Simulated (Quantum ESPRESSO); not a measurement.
## AlP (F-43m): phonons by level of theory

Wanted: the same phonon run on AlP (F-43m) at several levels.

Method: DFT LDA, scalar-relativistic, plane waves, PseudoDojo norm-conserving pseudopotentials, in Quantum ESPRESSO 7.5.

Most raw output is cut from this account.

The database entry behind the starting cell differs from later determinations by our own check (0.1 to 0.3 % short, probably kX units), so it need not match the best structure at ambient conditions.

## 1. The starting structure

It takes space group F-43m (No. 216, cubic). The conventional cell has a = 5.451 Å, b = 5.451 Å, c = 5.451 Å, α = 90.00°, β = 90.00°, γ = 90.00°. Nearest to Al lie 4 P at 2.36 Å. Nearest to P lie 4 Al at 2.36 Å. Farther neighbours are not listed.

## 2. A first look

Before anything dear is run, a loose run with smearing shows whether this is a metal and how far the cell is from rest.

Contents of probe.in:

```
&CONTROL
  calculation = 'scf'
  prefix      = 'x'
  outdir      = './tmp'
  pseudo_dir  = './pseudo'
  tprnfor     = .true.
  tstress     = .true.
  verbosity   = 'high'
/
&SYSTEM
  ibrav       = 0
  nat         = 2
  ntyp        = 2
  ecutwfc     = 48.0
  occupations = 'smearing'
  smearing    = 'gaussian'
  degauss     = 0.01
/
&ELECTRONS
  conv_thr         = 1.0d-07
  mixing_beta      = 0.7
  electron_maxstep = 100
/
ATOMIC_SPECIES
 Al     26.9815  Al.upf
 P      30.9738  P.upf
CELL_PARAMETERS angstrom
     0.000000000    2.725500000    2.725500000
     2.725500000    0.000000000    2.725500000
     2.725500000    2.725500000    0.000000000
ATOMIC_POSITIONS crystal
 Al     0.000000000   0.000000000   0.000000000
 P      0.250000000   0.250000000   0.250000000
K_POINTS automatic
 6 6 6 0 0 0
```

Launch:

```bash
$ OMP_NUM_THREADS=1 mpirun -n 4 pw.x -nk 4 -in probe.in > probe.out
```

It took 1.6 s on 4 MPI ranks of Arm Neoverse V1, shared host; 6 s of CPU time.

Read from the output:

```yaml
volume_per_atom: 20.25 Å³
pressure: -1.140 GPa
gap_on_the_k_mesh: 1.441 eV
```

A gap of 1.4 eV opens on this mesh, so the crystal is taken as an insulator; the start stands at -1.1 GPa.

## 3. Relaxing the cell and atoms

The relaxation runs at a cutoff a fifth above that of the response, since stress converges more slowly with the basis than frequencies do. Forces and stress are brought to rest with tight thresholds.

Contents of relax.in:

```
&CONTROL
  calculation   = 'vc-relax'
  prefix        = 'x'
  outdir        = './tmp'
  pseudo_dir    = './pseudo'
  tprnfor       = .true.
  tstress       = .true.
  forc_conv_thr = 2.0d-05
  etot_conv_thr = 1.0d-07
  nstep         = 40
/
&SYSTEM
  ibrav       = 0
  nat         = 2
  ntyp        = 2
  ecutwfc     = 58
  occupations = 'fixed'
  nbnd        = 6
/
&ELECTRONS
  conv_thr         = 1.0d-11
  mixing_beta      = 0.7
  electron_maxstep = 100
/
&IONS
/
&CELL
  press_conv_thr = 0.2
/
ATOMIC_SPECIES
 Al     26.9815  Al.upf
 P      30.9738  P.upf
CELL_PARAMETERS angstrom
     0.000000000    2.725500000    2.725500000
     2.725500000    0.000000000    2.725500000
     2.725500000    2.725500000    0.000000000
ATOMIC_POSITIONS crystal
 Al     0.000000000   0.000000000   0.000000000
 P      0.250000000   0.250000000   0.250000000
K_POINTS automatic
 8 8 8 0 0 0
```

Launch:

```bash
$ OMP_NUM_THREADS=1 mpirun -n 4 pw.x -nk 4 -in relax.in > relax.out
```

It took 9.9 s on 4 MPI ranks.

Relaxation path:

```tsv
step	energy less that of the first step (eV)	largest force (eV/Å)	pressure (GPa)	volume (Å³)
1	0.0000	0.0000	-1.18	40.49
2	-0.0014	0.0000	-0.66	40.25
3	-0.0020	0.0000	0.01	39.94
4	-0.0020	0.0000	0.00	39.95
5	-0.0020	0.0000	0.00	39.95
```

```tsv
conventional cell, symmetrised	before	after	change
a (Å)	5.451	5.427	-0.4 %
b (Å)	5.451	5.427	-0.4 %
c (Å)	5.451	5.427	-0.4 %
volume (Å³/atom)	20.25	19.97	-1.3 %
```

Final coordinates:

```xyz
2
Lattice="0.0000 2.7133 2.7133 2.7133 0.0000 2.7133 2.7133 2.7133 0.0000" Properties=species:S:1:pos:R:3 pbc="T T T"
Al    0.0000    0.0000    0.0000
P     1.3566    1.3566    1.3566
```

The last row of the table of steps is pw.x's closing run on a basis chosen anew for the final cell, so its energy can jump.

Read from the output:

* volume per atom: 19.97 Å³
* pressure: 0 GPa
* gap on the k-mesh: 1.420 eV

The volume changes by -1.3 % from the cell with which this run began.

## 4. Ground state

Perturbation theory inherits every error of the wavefunctions, so the threshold is set near the limit of the arithmetic. With a gap, occupations are fixed, which also allows the response to an electric field.

Contents of scf.in:

```
&CONTROL
  calculation = 'scf'
  prefix      = 'x'
  outdir      = './tmp'
  pseudo_dir  = './pseudo'
  tprnfor     = .true.
  tstress     = .true.
/
&SYSTEM
  ibrav       = 0
  nat         = 2
  ntyp        = 2
  ecutwfc     = 48.0
  occupations = 'fixed'
  nbnd        = 6
/
&ELECTRONS
  conv_thr         = 1.0d-12
  mixing_beta      = 0.7
  electron_maxstep = 100
/
ATOMIC_SPECIES
 Al     26.9815  Al.upf
 P      30.9738  P.upf
CELL_PARAMETERS angstrom
     0.000000000    2.713277529    2.713277529
     2.713277529    0.000000000    2.713277529
     2.713277529    2.713277529    0.000000000
ATOMIC_POSITIONS crystal
 Al     0.000000000   0.000000000   0.000000000
 P      0.250000000   0.250000000   0.250000000
K_POINTS automatic
 8 8 8 0 0 0
```

Launch:

```bash
$ OMP_NUM_THREADS=1 mpirun -n 4 pw.x -nk 4 -in scf.in > scf.out
```

The job ended after 2 s (4 MPI ranks).

This step gave:

| Property | Result |
| --- | --- |
| pressure | -0.002 GPa |

The cell stands at -0.002 GPa, close enough for phonons.

## 5. Linear response at Γ

At q = 0 one unit cell holds all displacements; symmetry groups them into irreducible representations that are solved one by one. The response to a field gives ε∞ and the Born charges, which polar modes need.

Contents of ph.in:

```
phonons
&INPUTPH
  prefix = 'x'
  outdir = './tmp'
  fildyn = 'g.dyn'
  tr2_ph = 1.0d-18
  epsil  = .true.
/
0.000000000000 0.000000000000 0.000000000000
```

Launch:

```bash
$ OMP_NUM_THREADS=1 mpirun -n 4 ph.x -nk 4 -in ph.in > ph.out
```

It took 16 s on 4 MPI ranks.

This step gave:

```
miss of the charge sum rule                                       : 0.05145 e
largest acoustic frequency at the zone centre before the sum rule : 0.61 cm⁻¹
highest optical zone-centre mode (no LO-TO term)                  : 441.0 cm⁻¹
lowest optical zone-centre mode                                   : 441.0 cm⁻¹
mean high-frequency dielectric constant                           : 8.560
largest Born charge in size (third of the trace)                  : 2.245 e
```

Born charge (rows field, columns displacement), before the sum rule (e), principal values of the symmetric part by kind of site:

```tsv
atom	atoms with these values	low	middle	high	mean
Al1	1	2.19	2.19	2.19	2.19
P2	1	-2.25	-2.25	-2.25	-2.25
```

In full for P2:

```
-2.25  0.00  0.00
 0.00 -2.25  0.00
 0.00  0.00 -2.25
```

High-frequency dielectric tensor:

```
8.56 0.00 0.00
0.00 8.56 0.00
0.00 0.00 8.56
```

The acoustic modes at Γ come out as far as 0.6 cm⁻¹ from zero, where they should vanish, a small numerical error; the Born charges miss their sum rule by 0.051 e, too much: mesh or cutoff is short for the field response.

## 6. Modes with the sum rule

A rigid shift of the crystal must cost nothing, but grids and finite bases break this; the acoustic sum rule is imposed before the matrix is diagonalised again. With Born charges the intensities follow, and the static dielectric tensor.

Contents of dynmat.in:

```
&INPUT
  fildyn = 'g.dyn'
  asr    = 'simple'
  fileig = 'dynmat.eig'
  lperm  = .true.
/
```

Launch:

```bash
$ dynmat.x -in dynmat.in > dynmat.out
```

Elapsed: 0.45 s, on 1 thread.

Numbers from this step:

- mean static dielectric constant: 10.72

Unit eigenvectors of the mass-weighted matrix after the sum rule; no LO-TO term. The modes at Γ (shares of kinetic energy by element, %):

```tsv
mode	frequency (cm⁻¹)	symmetry	Al %	P %
1	0.0	acoustic	47	53
2	0.0	acoustic	47	53
3	0.0	acoustic	47	53
4	441.0	T2	53	47
5	441.0	T2	53	47
6	441.0	T2	53	47
```

Displacements in mode 6 (441.0 cm⁻¹), the largest set to 1:
```
Al1  0.00  1.00  0.00
P2   0.00 -0.87  0.00
```

Degenerate modes summed, no LO-TO term. Infrared lines, with heights relative to the strongest:

```tsv
position (cm⁻¹)	lines merged	label	IR intensity, relative
441	3	T2	100
```

Static dielectric tensor (ions relaxed, fixed cell):

```
10.72  0.00  0.00
 0.00 10.72  0.00
 0.00  0.00 10.72
```

The rule moves no optical mode by more than 0.1 cm⁻¹.

## 7. The LO-TO splitting (1 0 0)

A longitudinal polar mode sets up a macroscopic field that stiffens it; the term hangs on the direction from which q goes to zero.

Contents of dynmat.in:

```
&INPUT
  fildyn = 'g.dyn'
  asr    = 'simple'
  fileig = 'dynmat.eig'
  q(1)   = 1.0
  q(2)   = 0.0
  q(3)   = 0.0
/
```

Launch:

```bash
$ dynmat.x -in dynmat.in > dynmat.out
```

The job ended after 0.44 s (1 thread).

Read from the output:

```yaml
highest_mode_moved_by_the_lo_to_term: 493.6 cm⁻¹
```

Zone-centre frequencies as printed; negative means imaginary. Modes:

```tsv
mode	frequency (cm⁻¹)
1	0
2	0
3	0
4	441
5	441
6	493.6
```

The field moves one mode, from 441 to 494 cm⁻¹; the others stay.

## 8. Relaxing the cell and atoms, PBE, PseudoDojo NC

Each level has its own equilibrium cell, and frequencies belong to that cell.

The potential files change with the level, under the same file names as before.

This step: DFT PBE, scalar-relativistic, plane waves, PseudoDojo norm-conserving pseudopotentials (Quantum ESPRESSO 7.5).

Edit relax.in of step 3 so:

```diff
@@ -15,3 +15,3 @@
   ntyp        = 2
-  ecutwfc     = 58
+  ecutwfc     = 53
   occupations = 'fixed'
@@ -33,5 +33,5 @@
 CELL_PARAMETERS angstrom
-     0.000000000    2.725500000    2.725500000
-     2.725500000    0.000000000    2.725500000
-     2.725500000    2.725500000    0.000000000
+     0.000000000    2.713277529    2.713277529
+     2.713277529    0.000000000    2.713277529
+     2.713277529    2.713277529    0.000000000
 ATOMIC_POSITIONS crystal
```

Launch:

```bash
$ OMP_NUM_THREADS=1 mpirun -n 4 pw.x -nk 4 -in relax.in > relax.out
```

The job ended after 12 s (4 MPI ranks).

Relaxation path:

```tsv
step	energy less that of the first step (eV)	largest force (eV/Å)	pressure (GPa)	volume (Å³)
1	0.0000	0.0000	3.96	39.95
2	-0.0152	0.0000	2.06	40.76
3	-0.0213	0.0000	0.15	41.67
4	-0.0213	0.0000	0.01	41.74
5	-0.0213	0.0000	0.00	41.74
6	-0.0213	0.0000	0.00	41.74
```

```tsv
conventional cell, symmetrised	before	after	change
a (Å)	5.427	5.506	+1.5 %
b (Å)	5.427	5.506	+1.5 %
c (Å)	5.427	5.506	+1.5 %
volume (Å³/atom)	19.97	20.87	+4.5 %
```

Final coordinates:

```
Al P
1.0
     0.00000    2.75320    2.75320
     2.75320    0.00000    2.75320
     2.75320    2.75320    0.00000
Al P
1 1
Direct
  0.00000 0.00000 0.00000
  0.25000 0.25000 0.25000
```

Read from the output:

| Item | Value |
| --- | --- |
| volume per atom | 20.87 Å³ |
| pressure | 0.003000 GPa |
| gap on the k-mesh | 1.625 eV |

The volume changes by +4.5 % from the cell with which this run began.

## 9. Self-consistent run for the response, PBE, PseudoDojo NC

Edit scf.in of step 4 so:

```diff
@@ -12,3 +12,3 @@
   ntyp        = 2
-  ecutwfc     = 48.0
+  ecutwfc     = 44.0
   occupations = 'fixed'
@@ -25,5 +25,5 @@
 CELL_PARAMETERS angstrom
-     0.000000000    2.713277529    2.713277529
-     2.713277529    0.000000000    2.713277529
-     2.713277529    2.713277529    0.000000000
+     0.000000000    2.753201468    2.753201468
+     2.753201468    0.000000000    2.753201468
+     2.753201468    2.753201468    0.000000000
 ATOMIC_POSITIONS crystal
```

Launch:

```bash
$ OMP_NUM_THREADS=1 mpirun -n 4 pw.x -nk 4 -in scf.in > scf.out
```

Wall time 2.2 s (4 MPI ranks); 8.7 s of CPU time.

Numbers from this step:

```yaml
pressure: 0.005 GPa
```

## 10. Zone-centre response, PBE, PseudoDojo NC

It starts from a fresh copy of the ground state of step 9.

ph.in is that of step 5.

Launch:

```bash
$ OMP_NUM_THREADS=1 mpirun -n 4 ph.x -nk 4 -in ph.in > ph.out
```

Elapsed: 16 s, on 4 MPI ranks; 61 s of CPU time.

Numbers from this step:

```yaml
miss_of_the_charge_sum_rule: 0.04335 e
largest_acoustic_frequency_at_the_zone_centre_before_the_sum_rule: 2.71 cm⁻¹
highest_optical_zone_centre_mode_no_lo_to_term: 428.4 cm⁻¹
lowest_optical_zone_centre_mode: 428.4 cm⁻¹
mean_high_frequency_dielectric_constant: 8.331
largest_born_charge_in_size_third_of_the_trace: 2.262 e
```

Born charge (rows field, columns displacement), before the sum rule (e), principal values of the symmetric part by kind of site:

```tsv
atom	atoms with these values	low	middle	high	mean
Al1	1	2.22	2.22	2.22	2.22
P2	1	-2.26	-2.26	-2.26	-2.26
```

In full for Al1:

```
2.22 0.00 0.00
0.00 2.22 0.00
0.00 0.00 2.22
```

The acoustic modes at Γ come out as far as 2.7 cm⁻¹ from zero, where they should vanish, a small numerical error; the Born charges miss their sum rule by 0.043 e, which is fair.

## 11. Modes with the sum rule, PBE, PseudoDojo NC

Contents of dynmat.in:

```
&INPUT
  fildyn = 'g.dyn'
  asr    = 'simple'
  fileig = 'dynmat.eig'
  lperm  = .true.
/
```

Launch:

```bash
$ dynmat.x -in dynmat.in > dynmat.out
```

The job ended after 0.44 s (1 thread).

Numbers from this step:

| Quantity | Value |
| --- | --- |
| mean static dielectric constant | 10.57 |

Unit eigenvectors of the mass-weighted matrix after the sum rule; no LO-TO term. The modes at Γ (shares of kinetic energy by element, %):

```tsv
mode	frequency (cm⁻¹)	symmetry	Al %	P %
1	0.0	acoustic	47	53
2	0.0	acoustic	47	53
3	0.0	acoustic	47	53
4	428.4	T2	53	47
5	428.4	T2	53	47
6	428.4	T2	53	47
```

With PBE and PseudoDojo NC the highest optical mode lies at 428 cm⁻¹, -2.9 % from the first level, in a cell 4.5 % larger.

## 12. Check by a frozen phonon, PBE, PseudoDojo NC

The atoms are moved along one mode, by 0.015 Å at most in any Cartesian component, and the restoring forces give its frequency without the response code: a check of the response kernel of this functional.

Contents of frozen.in:

```
&CONTROL
  calculation = 'scf'
  prefix      = 'x'
  outdir      = './tmp'
  pseudo_dir  = './pseudo'
  tprnfor     = .true.
/
&SYSTEM
  ibrav       = 0
  nat         = 2
  ntyp        = 2
  ecutwfc     = 44.0
  occupations = 'fixed'
  nbnd        = 6
/
&ELECTRONS
  conv_thr         = 1.0d-11
  mixing_beta      = 0.7
  electron_maxstep = 100
/
ATOMIC_SPECIES
 Al     26.9815  Al.upf
 P      30.9738  P.upf
CELL_PARAMETERS angstrom
     0.000000000    2.753201468    2.753201468
     2.753201468    0.000000000    2.753201468
     2.753201468    2.753201468    0.000000000
ATOMIC_POSITIONS crystal
 Al     0.002724101   0.002724101  -0.002724101
 P      0.247627219   0.247627219   0.252372781
K_POINTS automatic
 8 8 8 0 0 0
```

Launch:

```bash
$ OMP_NUM_THREADS=1 mpirun -n 4 pw.x -nk 4 -in frozen.in > frozen.out
```

It took 4.2 s on 4 MPI ranks.

This step gave:

- gap on the k-mesh: 1.546 eV
- frequency from the forces: 428.2 cm⁻¹
- frequency from linear response: 428.4 cm⁻¹

The forces give 428.2 cm⁻¹ against 428.4 cm⁻¹ from linear response after the sum rule.

## 13. The LO-TO splitting (0 0 1)

Contents of dynmat.in:

```
&INPUT
  fildyn = 'g.dyn'
  asr    = 'simple'
  fileig = 'dynmat.eig'
  q(1)   = 0.0
  q(2)   = 0.0
  q(3)   = 1.0
/
```

Launch:

```bash
$ dynmat.x -in dynmat.in > dynmat.out
```

Elapsed: 0.45 s, on 1 thread.

Numbers from this step:

| Item | Value |
| --- | --- |
| highest mode moved by the LO-TO term | 482.4 cm⁻¹ |

Zone-centre frequencies as printed; negative means imaginary. Modes:

```tsv
mode	frequency (cm⁻¹)
1	0
2	0
3	0
4	428.4
5	428.4
6	482.4
```

The field moves one mode, from 428 to 482 cm⁻¹; the others stay.

## 14. Relaxation, LDA, GBRV ultrasoft

The potential files change with the level, under the same file names as before.

This step: DFT LDA, scalar-relativistic, plane waves, GBRV ultrasoft pseudopotentials (Quantum ESPRESSO 7.5).

Edit relax.in of step 8 so:

```diff
@@ -15,3 +15,4 @@
   ntyp        = 2
-  ecutwfc     = 53
+  ecutwfc     = 48
+  ecutrho     = 288.0
   occupations = 'fixed'
```

Launch:

```bash
$ OMP_NUM_THREADS=1 mpirun -n 4 pw.x -nk 4 -in relax.in > relax.out
```

The job ended after 8.6 s (4 MPI ranks; 34 s of CPU time).

(Part 1 of 2 ends here.)

[Host names and launcher messages were left out of these logs when they were recorded.]

[Logs are printed without paths, hosts, clocks, repeated set-up lines and the standing remarks that a program may print on its own settings, such as how far it seeks lower states.]

[Hosts, paths, dates, database ids (printed as entryN), source tags and the programs' standing remarks are cut or masked in the printed files.]
